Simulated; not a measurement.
# Bands, cutoff and cost in G0W0 for TaAgO3 (R3c)

Aim: see how the G0W0 gap of TaAgO3 (R3c) on LDA moves with empty bands and screening cutoff, and what each rung costs.

Main program and level: unnamed code; G0W0 on LDA, plane waves, PAW.

In doubt: one-shot GW on d or f shells is unsure, so the values of those runs are not to be relied on.

### 1. Starting point

Symmetry: R3c, No. 161, trigonal system. Conventional cell: a = 5.528 Å, b = 5.528 Å, c = 13.716 Å, α = 90.00°, β = 90.00°, γ = 120.00°. Ta has 6 O at 1.96 to 2.03 Å nearest. Nearest to Ag lie 6 O at 2.40 to 2.78 Å. Nearest to O lie 2 Ta at 1.96 to 2.03 Å and 2 Ag at 2.40 to 2.78 Å. Farther neighbours and most contacts between anions are not listed.

Geometry: measured cell, ions relaxed with LDA. The runs that relaxed it are not among those shown. Spin-orbit coupling is left out unless a step names it.

### 2. 316 empty bands, screening to 110 eV

Now the one-shot GW correction: screening in the RPA, then the self-energy of the levels asked for. This step takes hard PAW files.

input.yaml reads:

```yaml
crystal:
  lattice:
    - [2.76405, 1.5958250116, 4.5719666667]
    - [-2.76405, 1.5958250116, 4.5719666667]
    - [0.0, -3.1916500231, 4.5719666667]
  atoms:
    - { symbol: Ta, position: [-0.0026385787, -0.0026385787, -0.0026385787] }
    - { symbol: Ta, position: [0.4973614213, 0.4973614213, 0.4973614213] }
    - { symbol: Ag, position: [0.249001027, 0.249001027, 0.249001027] }
    - { symbol: Ag, position: [0.749001027, 0.749001027, 0.749001027] }
    - { symbol: O, position: [0.8177770211, 0.6856263691, 0.2524341615] }
    - { symbol: O, position: [0.2524341615, 0.8177770211, 0.6856263691] }
    - { symbol: O, position: [0.6856263691, 0.2524341615, 0.8177770211] }
    - { symbol: O, position: [0.7524341615, 0.1856263691, 0.3177770211] }
    - { symbol: O, position: [0.1856263691, 0.3177770211, 0.7524341615] }
    - { symbol: O, position: [0.3177770211, 0.7524341615, 0.1856263691] }
kpoints:
  mp_grid: { grid: [4, 4, 4] }
hamiltonian:
  xc: lda
  pseudopotentials: { kind: paw, source: dft }
scf:
  occupations: { method: fixed }
gw:
  n_empty_bands: 316
  ecut_chi: 110.0
  qp_bands: [v3, c3]
  qp_kpoints: band_edges
  screening: { model: contour_deformation }
```

Launch:

```
$ dft run input.yaml --threads 4 --pin off --max-ram 138240MiB --backend cuda --events-out ev --progress --plain --runs-dir out --devices 1 --max-vram 26GiB
```

Numbers of over 12 decimals in the logs are rounded to 6 here.

What it wrote:

```text
GPUs: using 1 of 1 available (devices: 1).
Engine: dft, x86_64-unknown-linux-gnu
Pseudopotentials: kind: paw
Pseudopotential: Ta, paw, valence charge 27, recommended cutoff 520 eV (normal), Ta.paw
Pseudopotential: Ag, paw, valence charge 19, recommended cutoff 480 eV (normal), Ag.paw
Pseudopotential: O, paw, valence charge 6, recommended cutoff 930 eV (normal), O.paw
Functional definition: SPW92
  exchange = slater_x
  correlation = pw_c
device memory: the entry about to start is reckoned to put 6.4 GiB on a device that reports 64.9 GiB free (of which the cap on the GPU budget leaves the run 26.0 GiB)
GPU FFT provider: cuFFT
GPU libraries: cuBLAS 13.8.2, cuFFT 12.4.0, cuSOLVER 12.3.4
Crystal: 10 atoms, lattice volume = 121.000 Å³
Basis set: ecut = 930 eV, 7793 PW (Γ)
Bands: 77, of which v1, the nominal top of the filled ones, is band 64 counted from 1 (63 counted from 0)
Symmetry: 6 space group operations
Space group: R3c (ITA 161), of the structure as read, at distance tolerance 4.9e-5 Å
k-points: 13 of 64 (time reversal used)
Non-local potential: Ta, projectors of the file, l = 0: 3, l = 1: 3, l = 2: 2, l = 3: 3
Non-local potential: Ag, projectors of the file, l = 0: 3, l = 1: 2, l = 2: 2, l = 3: 2
Non-local potential: O, projectors of the file, l = 0: 2, l = 1: 2, l = 2: 1
PAW form: soft (Blöchl's): semilocal exchange-correlation on the pseudo side does not see the compensation charge
PAW frozen core: Ta, regenerated for the run's functional, and the local potential with it (the file was generated under x = pbe(κ = 0.804, μ = 0.219515), c = pbe(β = 0.066725))
PAW frozen core: Ag, regenerated for the run's functional, and the local potential with it (the file was generated under x = pbe(κ = 0.804, μ = 0.219515), c = pbe(β = 0.066725))
PAW frozen core: O, regenerated for the run's functional, and the local potential with it (the file was generated under x = pbe(κ = 0.804, μ = 0.219515), c = pbe(β = 0.066725))
PAW one-centre angular grid: Ta, 590 points (default); XC on 96 Gauss nodes
PAW one-centre angular grid: Ag, 590 points (default); XC on 64 Gauss nodes
PAW one-centre angular grid: O, 110 points (default); XC on 64 Gauss nodes
Initial density: superposition of atomic densities (chi_scale 0.1, normalization cell, long waves kept (reshape's long-wave potential 0.00 eV rms))
Initial wavefunctions: pseudopotential atomic-orbital guess
GPU buffer pool allocated for 262144 grid points (all kernels)
GPU transforms: local potential and band sums: pruned to the plane-wave sphere, on 60×60×60
Functional: x = slater, c = lda
SCF iter   1: F=—  HF=-51340.236669 eV  |F-HF|=—  |Δ(HF+E_count)|=         —  Δρ=7.37e-2  dr2=4.17e0  ethr=3.10e-3  ⟨swp⟩=4.1  Hψ=3369  notcnv=0  defer=96
preconditioner: auto → Resta (q_TF=auto, 2.754 Å⁻¹)  ε∞=5.4  [insulator: Δε(μ)=1.548 eV  Ē_g=15.836 eV  n_scr=52 (ndim 8)  ℏωp=33.1 eV  f_vac=0.000  ε∞_Penn≈5.4]
SCF iter   2: F=—  HF=-51339.187945 eV  |F-HF|=—  |Δ(HF+E_count)|=    1.05e0  Δρ=3.07e-2  dr2=6.65e-1  ethr=3.10e-3  ⟨swp⟩=2.2  Hψ=1928  notcnv=0  defer=105
SCF iter   3: F=—  HF=-51338.999911 eV  |F-HF|=—  |Δ(HF+E_count)|=   1.88e-1  Δρ=1.76e-2  dr2=2.00e-1  ethr=5.20e-4  ⟨swp⟩=2.0  Hψ=1666  notcnv=0  defer=141
SCF iter   4: F=—  HF=-51338.949824 eV  |F-HF|=—  |Δ(HF+E_count)|=   5.01e-2  Δρ=3.10e-3  dr2=9.90e-3  ethr=1.56e-4  ⟨swp⟩=3.0  Hψ=1816  notcnv=0  defer=141
SCF iter   5: F=—  HF=-51338.949974 eV  |F-HF|=—  |Δ(HF+E_count)|=   1.50e-4  Δρ=1.40e-3  dr2=1.13e-3  ethr=7.74e-6  ⟨swp⟩=2.0  Hψ=1879  notcnv=0  defer=141
SCF iter   6: F=—  HF=-51338.949736 eV  |F-HF|=—  |Δ(HF+E_count)|=   2.38e-4  Δρ=3.42e-4  dr2=7.80e-5  ethr=8.85e-7  ⟨swp⟩=2.0  Hψ=1782  notcnv=0  defer=134
SCF iter   7: F=—  HF=-51338.949724 eV  |F-HF|=—  |Δ(HF+E_count)|=   1.21e-5  Δρ=1.32e-4  dr2=1.98e-5  ethr=6.09e-8  ⟨swp⟩=2.0  Hψ=1753  notcnv=0  defer=69
SCF iter   8: F=—  HF=-51338.949724 eV  |F-HF|=—  |Δ(HF+E_count)|=   2.75e-7  Δρ=3.46e-5  dr2=1.32e-6  ethr=1.55e-8  ⟨swp⟩=2.0  Hψ=1549  notcnv=0  defer=69
SCF iter   9: F=-51338.949724 eV  HF=-51338.949724 eV  |F-HF|=3.34e-8  |Δ(HF+E_count)|=   1.60e-7  Δρ=7.22e-6  dr2=5.76e-8  ethr=7.81e-11  ⟨swp⟩=9.1  Hψ=3840  notcnv=0
SCF 1 converged in 9 iterations: F = -51338.949724 eV  dr2 = 5.76e-8
  greatest PAW one-centre occupation: 0.999 electrons in one spin orbital (limit 2), on the Ag atom at site 2 (counted from 0), in its partial waves of l = 0
device memory: the entry about to start is reckoned to put 7.8 GiB (of the 7.9 GiB reckoned in all, the device holds 0.2 GiB already) on a device that reports 64.6 GiB free (of which the cap on the GPU budget leaves the run 25.9 GiB)
NSCF: frozen V_eff on 13 k-points
the band table was solved once the SCF had ended and its energy, with any forces and stress, was formed, with the checks that follow a solve (3862 applications of the Hamiltonian). They found nothing against the state; the energy, forces and stress were not computed again (output.eigenvalues in the input reference)
device memory: the entry about to start is reckoned to put 9.0 GiB on a device that reports 64.9 GiB free (of which the cap on the GPU budget leaves the run 26.0 GiB)
NSCF: frozen V_eff on 13 k-points
G₀W₀ screening: q 1/13
[... further progress lines ...]
device memory: the entry about to start is reckoned to put 1.4 GiB on a device that reports 61.6 GiB free (of which the cap on the GPU budget leaves the run 26.0 GiB)
NSCF: frozen V_eff on 1 k-points
device memory: the entry about to start is reckoned to put 1.4 GiB on a device that reports 61.6 GiB free (of which the cap on the GPU budget leaves the run 26.0 GiB)
NSCF: frozen V_eff on 1 k-points
device memory: the entry about to start is reckoned to put 1.4 GiB on a device that reports 61.6 GiB free (of which the cap on the GPU budget leaves the run 26.0 GiB)
NSCF: frozen V_eff on 1 k-points
SCF converged after 9 iterations
Free energy (F): -51338.949724 eV
Harris-Foulkes:  -51338.949724 eV  (|F-HF|=3.34e-8)
Internal energy: -51338.949724 eV  (E = F + TS)
E sigma→0 (E₀):  -51338.949724 eV
Fermi energy:    12.988408 eV
--- Per-component energies (eV) ---
  E_band       = -916.633432
  E_kinetic    = 3560.195499
  E_local      = -28194.126532  (includes V_loc(G=0)·N_el)
  E_nonlocal   = 5901.721538
  E_hartree    = 9351.811951
  E_xc         = -2015.966294
  E_vxc        = -1660.473098  (∫ρ·V_xc dr)
  E_paw        = -22117.703765  (= ΣΔE_a)
  E_vpaw       = 772.437053  (= ΣTr[D̂ρ^β])
  E_aug_tail   = 0.000096  (compensation charges beyond the density's cutoff)
  E_ewald      = -17832.168508
  E_core_change = 7.286291  (= ΣΔE_core)
  E_smearing   = -0.000000  (= −TS)
  E_closure    = 0.000000  (closes the sum)
  Σ components = -51338.949724   (vs F -51338.949724, Δ=0.00e0)
--- Band table (eV; the first three rows and the last of 13) ---
  k-point 0: bands = [... 60 lower, 12.2747, 12.3445, 12.8535, 12.8535, 14.9867, 15.0630, 15.0630, 15.3012, ... 9 higher]
  k-point 1: bands = [... 60 lower, 12.3272, 12.6604, 12.7514, 12.9112, 15.4194, 15.5777, 15.7155, 16.4245, ... 9 higher]
  k-point 2: bands = [... 60 lower, 12.6708, 12.6708, 12.9323, 12.9323, 16.3560, 16.3560, 16.8557, 16.8557, ... 9 higher]
  k-point 12: bands = [... 60 lower, 12.7182, 12.7182, 12.7182, 12.7182, 16.2969, 16.2969, 17.0983, 17.0983, ... 9 higher]
--- G₀W₀: contour deformation, 7 samples at zero and on the imaginary axis and 2 off it, 64 q-points, 316 empty bands' worth ---
  eigenvalues of the whole cell's RPA ε∞ on this k-mesh (on a slab, of 1 + 4πα/V) = 6.8427, 6.9729, 6.9729; static W/v taken at q = 0 is 0.144309
  bands read: the sum over 380 bands ends inside a degenerate multiplet in 3 slots, whose members it reads at an even weight; the widest, k=12: bands 379 to 382 (counted from 1) at 2/4 each
  gw.qp_kpoints: band_edges: 13 of 13 stored k-points solved, in 1 pass; an edge of the gap read off the rows below is read off those points alone
    ik  band        ε_KS         Σx   Σc(E_QP)       V_xc       Z   E_QP_lin       E_QP  E_QP is
     0    62     12.3445   -28.9185     4.6341   -23.8325  0.7345    11.8874    11.8926  root
     0    63     12.8535   -29.5042     4.8528   -24.3560  0.7321    12.5564    12.5582  root
     0    64     12.8535   -29.5042     4.8528   -24.3560  0.7321    12.5564    12.5582  root
     0    65     14.9867   -13.5141    -4.3556   -18.7920  0.7915    15.9211    15.9089  root
     0    66     15.0630   -14.4858    -4.5625   -20.0413  0.7857    16.0716    16.0560  root
     0    67     15.0630   -14.4858    -4.5625   -20.0413  0.7857    16.0716    16.0560  root
     1    62     12.6604   -29.9687     4.7958   -24.7768  0.7341    12.2608    12.2643  root
     1    63     12.7514   -30.4520     4.8755   -25.1737  0.7343    12.3450    12.3486  root
     1    64     12.9112   -30.8120     4.9155   -25.5069  0.7353    12.5184    12.5217  root
     1    65     15.4194   -12.9726    -4.5897   -18.5239  0.7883    16.3956    16.3809  root
     1    66     15.5777   -14.1240    -4.6651   -19.8115  0.7797    16.6188    16.6001  root
     1    67     15.7155   -14.5038    -4.6291   -20.1724  0.7744    16.7759    16.7549  root
     2    62     12.6708   -31.6478     4.9564   -26.1915  0.7362    12.1651    12.1709  root
     2    63     12.9323   -31.9440     4.9192   -26.5381  0.7389    12.4403    12.4455  root
     2    64     12.9323   -31.9440     4.9192   -26.5381  0.7389    12.4403    12.4455  root
     2    65     16.3560   -12.4175    -5.1603   -18.6020  0.7782    17.4036    17.3800  root
     2    66     16.3560   -12.4175    -5.1603   -18.6020  0.7782    17.4036    17.3800  root
     2    67     16.8557   -14.5067    -5.0931   -20.6860  0.7546    17.9747    17.9419  root
     3    62     12.7044   -31.2156     4.9169   -25.8278  0.7354    12.2283    12.2335  root
     3    63     12.7988   -30.3580     4.8933   -25.0822  0.7341    12.4133    12.4164  root
     3    64     12.8401   -31.2747     4.9341   -25.9016  0.7359    12.3968    12.4011  root
     3    65     14.9616   -13.7991    -4.6561   -19.4679  0.7874    15.9904    15.9742  root
     3    66     16.0954   -14.6861    -4.6267   -20.3517  0.7700    17.1568    17.1344  root
     3    67     16.1984   -14.1486    -4.5577   -19.7304  0.7705    17.2441    17.2224  root
[...]
11    66     16.0807   -14.5525    -4.6720   -20.2971  0.7668    17.1778    17.1533  root
    11    67     17.0824   -14.9549    -5.0744   -21.1519  0.7482    18.2384    18.2050  root
    12    62     12.7182   -31.5939     4.9908   -26.1282  0.7356    12.2383    12.2434  root
    12    63     12.7182   -31.5939     4.9908   -26.1282  0.7356    12.2383    12.2434  root
    12    64     12.7182   -31.5939     4.9908   -26.1282  0.7356    12.2383    12.2434  root
    12    65     16.2969   -11.9509    -5.1161   -18.0615  0.7810    17.3125    17.2913  root
    12    66     16.2969   -11.9509    -5.1161   -18.0615  0.7810    17.3125    17.2913  root
    12    67     17.0983   -15.0060    -5.1853   -21.2902  0.7453    18.2325    18.1971  root
```

Run time: 51 s. Hardware: 1 × NVIDIA H100 80GB HBM3 (shared by 3 runs) with 4 threads of AMD EPYC 7R13 (Zen 3), shared host; peak memory 2.3 GiB.

The column dr2 measures how far the density is from self-consistency, as an energy; F and HF (Harris–Foulkes) agree once it is small.

This step gave:

| Quantity | Value |
| --- | --- |
| bands summed | 380 |
| RPA ε∞ on this mesh (eigenvalues) | 6.843, 6.973, 6.973 |
| plane waves in the screening matrix | 331 |
| q-points in the mesh | 64 |
| G0W0 gap on the mesh | 3.329 eV |
| k of the valence top | 0, 0, 0 |
| k of the conduction bottom | 0, -0.5, -0.5 |
| starting gap on the mesh | 1.866 eV |
| Z at the valence top | 0.7321 |
| Z at the conduction bottom | 0.7891 |
| least direct G0W0 gap on the computed points | 3.351 eV |

The gap on the mesh goes from 1.87 eV to 3.33 eV, a correction of +1.46 eV, though a band edge has moved to another state.

### 3. 719 empty bands, screening to 190 eV

Another rung: the empty bands reach about as high as the screening cutoff, so the two stay in balance.

Changes to input.yaml since step 2:

```diff
@@ -24,4 +24,4 @@
 gw:
-  n_empty_bands: 316
-  ecut_chi: 110.0
+  n_empty_bands: 719
+  ecut_chi: 190.0
   qp_bands: [v3, c3]
```

What it wrote:

```text
GPUs: using 1 of 1 available (devices: 1).
[...]
GPU FFT provider: cuFFT
GPU libraries: cuBLAS 13.8.2, cuFFT 12.4.0, cuSOLVER 12.3.4
Crystal: 10 atoms, lattice volume = 121.000 Å³
Basis set: ecut = 930 eV, 7793 PW (Γ)
Bands: 77, of which v1, the nominal top of the filled ones, is band 64 counted from 1 (63 counted from 0)
Symmetry: 6 space group operations
[...]
k-points: 13 of 64 (time reversal used)
[...]
GPU buffer pool allocated for 262144 grid points (all kernels)
[...]
SCF iter   1: F=—  HF=-51340.236669 eV  |F-HF|=—  |Δ(HF+E_count)|=         —  Δρ=7.37e-2  dr2=4.17e0  ethr=3.10e-3  ⟨swp⟩=4.1  Hψ=3369  notcnv=0  defer=96
[...]
SCF iter   9: F=-51338.949724 eV  HF=-51338.949724 eV  |F-HF|=3.34e-8  |Δ(HF+E_count)|=   1.60e-7  Δρ=7.22e-6  dr2=5.76e-8  ethr=7.81e-11  ⟨swp⟩=9.1  Hψ=3840  notcnv=0
SCF 1 converged in 9 iterations: F = -51338.949724 eV  dr2 = 5.76e-8
[...]
NSCF: frozen V_eff on 13 k-points
[...]
G₀W₀ screening: q 1/13
[... further progress lines ...]
[...]
SCF converged after 9 iterations
Free energy (F): -51338.949724 eV
[...]
Internal energy: -51338.949724 eV  (E = F + TS)
E sigma→0 (E₀):  -51338.949724 eV
Fermi energy:    12.988408 eV
[...]
--- Band table (eV; the first three rows and the last of 13) ---
  k-point 0: bands = [... 60 lower, 12.2747, 12.3445, 12.8535, 12.8535, 14.9867, 15.0630, 15.0630, 15.3012, ... 9 higher]
  k-point 1: bands = [... 60 lower, 12.3272, 12.6604, 12.7514, 12.9112, 15.4194, 15.5777, 15.7155, 16.4245, ... 9 higher]
  k-point 2: bands = [... 60 lower, 12.6708, 12.6708, 12.9323, 12.9323, 16.3560, 16.3560, 16.8557, 16.8557, ... 9 higher]
  k-point 12: bands = [... 60 lower, 12.7182, 12.7182, 12.7182, 12.7182, 16.2969, 16.2969, 17.0983, 17.0983, ... 9 higher]
[...]
0    62     12.3445   -28.9185     4.4110   -23.8325  0.7311    11.6572    11.6696  root
     0    63     12.8535   -29.5042     4.5895   -24.3560  0.7275    12.2880    12.2948  root
     0    64     12.8535   -29.5042     4.5895   -24.3560  0.7275    12.2880    12.2948  root
     0    65     14.9867   -13.5141    -4.5330   -18.7920  0.7892    15.7393    15.7316  root
     0    66     15.0630   -14.4858    -4.7539   -20.0413  0.7832    15.8745    15.8646  root
     0    67     15.0630   -14.4858    -4.7539   -20.0413  0.7832    15.8745    15.8646  root
     1    62     12.6604   -29.9687     4.5552   -24.7768  0.7301    12.0140    12.0238  root
     1    63     12.7514   -30.4520     4.6330   -25.1737  0.7303    12.0963    12.1062  root
[...]
12    64     12.7182   -31.5939     4.7587   -26.1282  0.7319    11.9995    12.0114  root
    12    65     16.2969   -11.9509    -5.2915   -18.0615  0.7784    17.1299    17.1159  root
    12    66     16.2969   -11.9509    -5.2915   -18.0615  0.7784    17.1299    17.1159  root
    12    67     17.0983   -15.0060    -5.4176   -21.2902  0.7412    17.9869    17.9648  root
```

Run time: 2 min. Hardware: 1 × NVIDIA H100 80GB HBM3 (shared by 3 runs) with 4 threads; peak memory 4.1 GiB; 3.5 min of CPU time.

Numbers from this step:

* bands summed: 783
* RPA ε∞ on this mesh (eigenvalues): 6.817, 6.940, 6.940
* plane waves in the screening matrix: 725
* q-points in the mesh: 64
* G0W0 gap on the mesh: 3.405 eV
* k of the valence top: 0, 0, 0
* k of the conduction bottom: 0, -0.5, -0.5
* starting gap on the mesh: 1.866 eV
* Z at the valence top: 0.7275
* Z at the conduction bottom: 0.7867
* least direct G0W0 gap on the computed points: 3.437 eV

Against the run with 4×4×4 mesh, 316 empty bands, screening to 110 eV, hard PAW files, the gap moves by +0.08 eV.

### 4. 1218 empty bands, screening to 270 eV

Changes to input.yaml since step 3:

```diff
@@ -24,4 +24,4 @@
 gw:
-  n_empty_bands: 719
-  ecut_chi: 190.0
+  n_empty_bands: 1218
+  ecut_chi: 270.0
   qp_bands: [v3, c3]
```

What it wrote:

```text
GPUs: using 1 of 1 available (devices: 1).
[...]
GPU FFT provider: cuFFT
GPU libraries: cuBLAS 13.8.2, cuFFT 12.4.0, cuSOLVER 12.3.4
Crystal: 10 atoms, lattice volume = 121.000 Å³
Basis set: ecut = 930 eV, 7793 PW (Γ)
Bands: 77, of which v1, the nominal top of the filled ones, is band 64 counted from 1 (63 counted from 0)
Symmetry: 6 space group operations
[...]
k-points: 13 of 64 (time reversal used)
[...]
1    63     12.7514   -30.4520     4.4995   -25.1737  0.7286    11.9577    11.9726  root
[...]
12    64     12.7182   -31.5939     4.6300   -26.1282  0.7303    11.8654    11.8826  root
    12    65     16.2969   -11.9509    -5.3787   -18.0615  0.7776    17.0397    17.0288  root
    12    66     16.2969   -11.9509    -5.3787   -18.0615  0.7776    17.0397    17.0288  root
    12    67     17.0983   -15.0060    -5.5411   -21.2902  0.7399    17.8570    17.8413  root
[key lines of the parts left out:]
SCF converged after 9 iterations
Free energy (F): -51338.949724 eV
Fermi energy:    12.988408 eV
```

Wall time 4.6 min (1 × NVIDIA H100 80GB HBM3 (shared by 3 runs) with 4 threads); peak memory 7.1 GiB.

This step gave:

| Item | Value |
| --- | --- |
| bands summed | 1282 |
| RPA ε∞ on this mesh (eigenvalues) | 6.805, 6.928, 6.928 |
| plane waves in the screening matrix | 1243 |
| G0W0 gap on the mesh | 3.457 eV |
| k of the valence top | 0, 0, 0 |
| k of the conduction bottom | 0, -0.5, -0.5 |
| starting gap on the mesh | 1.866 eV |
| least direct G0W0 gap on the computed points | 3.496 eV |

Against the run with 4×4×4 mesh, 719 empty bands, screening to 190 eV, hard PAW files, the gap moves by +0.05 eV.

(Part 1 of 2 ends here.)

[Paths, hosts, dates, memory and timing lines, banners, echoed tables and standing remarks are left out of the program output.]

[Logs are printed without paths, hosts, clocks, repeated set-up lines and the standing remarks that a program may print on its own settings, such as how far it seeks lower states.]

[Runs of the session that timed out or met a known fault of the program may be left out.]

[Cells called generated may have been cut or substituted from an entry of the Crystallography Open Database or the Materials Project.]

[Hosts, paths, dates, database ids (printed as entryN), source tags and the programs' standing remarks are cut or masked in the printed files.]
